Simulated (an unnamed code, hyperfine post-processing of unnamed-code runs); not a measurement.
# CaCoSi2O6 (Pyroxene-ideal): isotropic lines and sites in a paramagnetic 29Si spectrum

Calculated values: DFT, PBEsol+U, plane-wave PAW, default files (PAW set soft_2), collinear spin, scalar-relativistic (unnamed code), contact and point-dipole shifts scaled to 298 K with Θ = 0 K (a pure Curie law); spin-only moments, above the ordering temperature.

```cif
data_structure
_symmetry_space_group_name_H-M 'P 1'
_symmetry_Int_Tables_number 1
_cell_length_a 6.6812
_cell_length_b 6.6812
_cell_length_c 5.2540
_cell_angle_alpha 103.436
_cell_angle_beta 103.436
_cell_angle_gamma 85.845
_cell_volume 221.83
loop_
_atom_site_label
_atom_site_type_symbol
_atom_site_fract_x
_atom_site_fract_y
_atom_site_fract_z
_atom_site_occupancy
Co1 Co 0.90638 0.09362 0.25000 1
Co2 Co 0.09362 0.90638 0.75000 1
Ca3 Ca 0.29009 0.70991 0.25000 1
Ca4 Ca 0.70991 0.29009 0.75000 1
Si5 Si 0.38055 0.19716 0.23436 1
Si6 Si 0.80284 0.61945 0.26564 1
Si7 Si 0.61945 0.80284 0.76564 1
Si8 Si 0.19716 0.38055 0.73436 1
O9 O 0.36485 0.34451 0.01429 1
O10 O 0.65549 0.63515 0.48571 1
O11 O 0.63515 0.65549 0.98571 1
O12 O 0.34451 0.36485 0.51429 1
O13 O 0.61006 0.10918 0.31487 1
O14 O 0.89082 0.38994 0.18513 1
O15 O 0.38994 0.89082 0.68513 1
O16 O 0.10918 0.61006 0.81487 1
O17 O 0.20180 0.02906 0.14803 1
O18 O 0.97094 0.79820 0.35197 1
O19 O 0.79820 0.97094 0.85197 1
O20 O 0.02906 0.20180 0.64803 1
```

29Si MAS at 9.4 T (79.6 MHz), 60 kHz, 298 K; contact and dipolar shift alone, no orbital or quadrupolar part; lines under 1.5 % of the strongest are left out. NMR lines, with heights relative to the strongest:

```tsv
position (ppm)	intensity
5306.1	13
6060.1	100
6814.1	10
7568.1	2.6
```

Q: Find the isotropic shifts among the lines and assign them to the Si sites.

Sidebands are spaced by 754 ppm (the spinning rate over the resonance of 79.6 MHz). An isotropic line need not be the tallest: it is the area-weighted centre of its own family of sidebands, and the one that stays put when the rate is changed. Isotropic shifts: 6060 ppm for atom 5 and the 3 atoms equivalent to it (3 Co through links of 119 to 123° (2) and 146° (1)), reduced anisotropy 926 ppm.

Measured cost: 76 s on 4 threads of Intel Xeon at 2.80GHz (Skylake/Cascade Lake), shared host (unnamed code, SCF and fields at the nuclei, PBEsol+U, spin-polarised, CaCoSi2O6, 20 atoms, k-mesh 4×4×5, cutoff 420 eV).

[Logs are printed without paths, hosts, clocks, repeated set-up lines and the standing remarks that a program may print on its own settings, such as how far it seeks lower states.]

[Hosts, paths, dates, database ids (printed as entryN), source tags and the programs' standing remarks are cut or masked in the printed files.]
